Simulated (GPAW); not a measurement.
# The long-wave bulk plasmon of rock-salt LiF from valence density and one bound oscillator, with sum rules for the loss function

Before I trust a computed electron-loss spectrum of LiF, I want to know by hand where its bulk plasmon should lie and how much weight the spectrum should carry. The position tells me which energy range a spectrometer must record; the weight sets the absolute scale of the measured loss. The crystal has the rock-salt structure, and its electrons are tightly held, so I do not expect the free-electron picture to be safe.

## From free to bound electrons

Free electrons follow a long-wave field with only their inertia against them. This gives $\varepsilon=1-\omega_p^2/\omega^2$, and the loss function $L=-\mathrm{Im}\,(1/\varepsilon)$ peaks where $\varepsilon=0$, at $\hbar\omega_p$.

In an insulator the electrons are also pulled back. I give them all the same restoring force, hence one resonance $E_P$:

$$\varepsilon(E)=1+\frac{(\hbar\omega_p)^2}{E_P^2-E^2}.$$

This is the severe approximation, since it puts the whole absorption at one energy. The limit $E\to0$, with the ions held still, fixes $E_P=\hbar\omega_p/\sqrt{\varepsilon_\infty-1}$. The zero of $\varepsilon$ then lies at

$$E_{pl}=\sqrt{(\hbar\omega_p)^2+E_P^2}=\frac{\hbar\omega_p}{\sqrt{1-1/\varepsilon_\infty}}.$$

Two integrals over the loss function hold however the absorption is spread. The first is exact only if the density in $\omega_p$ includes every electron, those in the 1s shells too. Because $1/\varepsilon$ is a causal response, the Kramers–Kronig relation ties it to $L$. Its high-energy and static limits give

$$\int_0^\infty E\,L\,dE=\frac{\pi}{2}(\hbar\omega_p)^2,\qquad \int_0^\infty \frac{L}{E}\,dE=\frac{\pi}{2}\left(1-\frac{1}{\varepsilon_\infty}\right).$$

Dividing the first by the second gives $E_{pl}^2$, which is thus the average of $E^2$ under the weight $L/E$. I put in only the valence electrons, so my $E_{pl}$ is the root mean square for a valence response that carries exactly its own electrons' share of the strength, with the 1s shells of Li and F inert. Excitations of those shells lie at higher energies and lift the average over the complete spectrum. Only for a single narrow peak does $E_{pl}$ also give the peak position.

| quantity | symbol | value | unit | origin |
| --- | --- | --- | --- | --- |
| volume of the cell | $V$ | 16.34 | Å³ | from the cell |
| valence electrons in the cell: 1 Li × 1 + 1 F × 7 | $N$ | 8 | – | counted from the periodic table |
| origin of the cell | $\text{cell}$ | measured (diffraction) | – | structure |
| k-point mesh of the calculation | $\mathbf{k}$ | 12×12×12 | – | setting of the run |
| static dielectric constant, RPA with local fields, on the mesh of the run | $\varepsilon_\infty$ | 1.935 | – | computed [1] |
| the same without local fields | $\varepsilon_{IP}$ | 2.016 | – | computed [1] |
| least gap on the mesh | $E_g$ | 9.068 | eV | computed [2] |
| highest computed band above the valence top | $E_{top}$ | 53.9 | eV | computed [2] |
| broadening | $\eta$ | 0.2 | eV | setting of the run |
| width of the computed loss peak at six tenths of its height | $w$ | 1.6 | eV | computed [1] |

[1] Computed: GPAW 26.7.0, linear response, RPA, on PBE, plane waves, PAW.

[2] Computed: GPAW 26.7.0, DFT, PBE, plane waves, PAW.

Constants: $\hbar^2/2m_0$ = 3.81 eV Å²; $e^2/4\pi\varepsilon_0$ = 14.4 eV Å; $a_B$ = 0.52918 Å; $hc$ = 1239.8 eV nm.

## The numbers

I count the F 2s and 2p electrons and the one Li 2s electron:

$$n=\frac{N}{V}=\frac{8}{16.34\ \text{Å}^3}=0.4896\ \text{Å}^{-3}.$$

The free-electron plasma energy follows, the units combining to eV² under the root:

$$\hbar\omega_p=\sqrt{8\pi n\,\frac{e^2}{4\pi\varepsilon_0}\,\frac{\hbar^2}{2m_0}}=\sqrt{12.30\times14.4\times3.81}\ \text{eV}=25.98\ \text{eV}.$$

The density parameter is

$$r_s=\frac{1}{a_B}\left(\frac{3}{4\pi n}\right)^{1/3}=\frac{(0.4876)^{1/3}}{0.52918}=1.49,$$

denser than the electron gas of the simple metals.

For the restoring force I take the computed $\varepsilon_\infty$ with local fields:

$$E_P=\frac{25.98\ \text{eV}}{\sqrt{1.935-1}}=26.87\ \text{eV},$$

$$E_{pl}=\sqrt{25.98^2+26.87^2}\ \text{eV}=37.38\ \text{eV}.$$

Light of this energy has the wavelength $\lambda=hc/E_{pl}=1239.8/37.38=33.2$ nm, in the extreme ultraviolet.

Differentiating the closed form shows that a 5 % rise in $\varepsilon_\infty$ lowers $E_{pl}$ by about 3 %, or 1 eV. The density enters as a square root, and the cell is measured, so its volume adds no doubt that matters here.

The static weight is

$$\int_0^\infty\frac{L}{E}\,dE=\frac{\pi}{2}\left(1-\frac{1}{1.935}\right)=0.759.$$

If all the valence loss sat in one peak, the first integral, taken for the eight electrons I count, would give its area:

$$\int_0^\infty L\,dE=\frac{\pi}{2}\,\frac{25.98^2}{37.38}\ \text{eV}=28.4\ \text{eV}.$$

To turn this into a height I borrow the width of the computed peak, $w=1.6$ eV at six tenths of its height. A Lorentzian falls to six tenths at $\sqrt{2/3}$ of its half-width at half-maximum, so

$$L_{\max}=\frac{2\times28.4\times\sqrt{2/3}}{\pi\times1.6}=9.2.$$

## Against the full calculation

The reference is a loss function in the random-phase approximation (RPA), built on PBE bands.

| quantity | model | reference value | unit | model less reference |
| --- | --- | --- | --- | --- |
| plasmon energy, bound oscillator, against the maximum of the smoothed RPA loss function | 37.38 | 23.6 (a) | eV | +13.8 (+58 %) |
| free-electron value, same reference | 25.98 | 23.6 (a) | eV | +2.38 (+10.1 %) |
| static sum rule, against the integral of the computed curve up to 40 eV | 0.759 | 0.626 (a) | – | +0.133 (+21 %) |
| peak height, against the smoothed maximum | 9.2 | 2.1 (a) | – | +7.10 (+338 %) |

(a) Full calculation, as in [1].

The bound oscillator puts the peak 13.8 eV too high, more than eight times the peak's width. Uncertainty in reading a smoothed maximum is trivial beside that. Nor can an error in $\varepsilon_\infty$ be blamed, because the constant comes from the same level of calculation as the peak.

The single resonance is at fault, as the numbers show. The computed peak at 23.6 eV lies below $E_P$, where my model has $\varepsilon>1$ and no loss at all. The least gap is 9.068 eV, so real absorption can begin far below $E_P$. If the strength is shared among resonances $E_i$ in fractions $f_i$, the static limit makes $1/E_P^2$ the average of $1/E_i^2$. Strength below $E_P$ must therefore be balanced by strength above it. At the plasmon those higher transitions add positive terms to $\varepsilon$, a polarisable background that pulls the zero down.

The peak height supports this: the computed maximum is only 0.23 of the single-peak value. For a Lorentzian of the same width, the main peak holds about a quarter of the area I gave it.

Part of the high-lying strength belongs to the F 2s electrons, which are bound much more deeply than F 2p. They are two of the eight. Leaving them out at fixed $\varepsilon_\infty$ would lower $E_{pl}$ by about 13 %, or 5 eV. That argues for roughly a third of the miss; the rest I put down mainly to the spread of the F 2p strength itself.

The static sum rule locates some of the missing weight. The computed curve reaches 0.626 by 40 eV, which leaves 0.133, somewhat less than a fifth of the total, above that energy. Such a tail matters because the mean square counts energy squared: a fifth of the weight at three times the energy of the rest would raise the root mean square by about 60 %. The factor of three is only an illustration; any weight above 40 eV draws the mean up, away from the peak. The calculation does not confirm the 37 eV itself. Its bands end 53.9 eV above the valence top, so transitions to higher states are missing, and I have not integrated $E\,L$ over its curve to see how much of the eight electrons' strength it holds.

The free-electron value misses by only 10.1 %, through cancellation. It omits the restoring force, which raises the plasmon, and the high-lying background, which lowers it.

So the hand estimate of the peak is about 26 eV, by luck as much as by physics. The 37 eV belongs to something else: the root mean square over a broad valence spectrum of full strength, with inert cores. Once core losses are included, that average lies higher.

## Using the results at the spectrometer

For choosing an energy range, the free-electron value is good enough: a window tens of eV wide can bear an error of a few eV. I would not tune a narrow energy filter by it, nor by the computed peak alone. PBE usually makes the gap of a wide-gap ionic crystal too small by several eV, and the RPA leaves out the electron–hole attraction that is strong in LiF. The 33.2 nm wavelength should not be used to mark the plasmon.

The sum rule has the firmer use. After removing the elastic line and multiple scattering, I would scale a measured loss function so that its integral of $L/E$ equals 0.759. A 5 % error in $\varepsilon_\infty$ changes that scale by about 5 %, which is tolerable for optical constants of moderate accuracy. Forcing a spectrum cut off at 40 eV to carry the full weight would, on the computed curve, make $L$ 21 % too large. The tail must be recorded or extrapolated before scaling. In a measured spectrum it also runs into the core losses, which the calculation behind 0.759 leaves out. The factor $1/E$ makes them count for less here than in the integral of $E\,L$, but I have no estimate of their share, so the scale carries that doubt too.

Measured cost of this study's runs, whether or not they are used above (GPAW, PBE, LiF, 2 atoms, cutoff 600 eV), all on 4 MPI ranks of Intel Xeon Platinum 8375C at 2.90GHz (Ice Lake), shared host:

| run | k-mesh | bands | screening cutoff | wall time |
| --- | --- | --- | --- | --- |
| SCF | 10×10×10 | – | – | 5.1 s |
| states at fixed density | 12×12×12 | 21 | – | 7.1 s |
| whole script | 12×12×12 | – | 50 eV | 8.9 s |

Each time is that of one step. Some steps read the files of earlier runs, which need not all be listed here.

[Starting structures of one or more of these runs were taken from the Crystallography Open Database.]
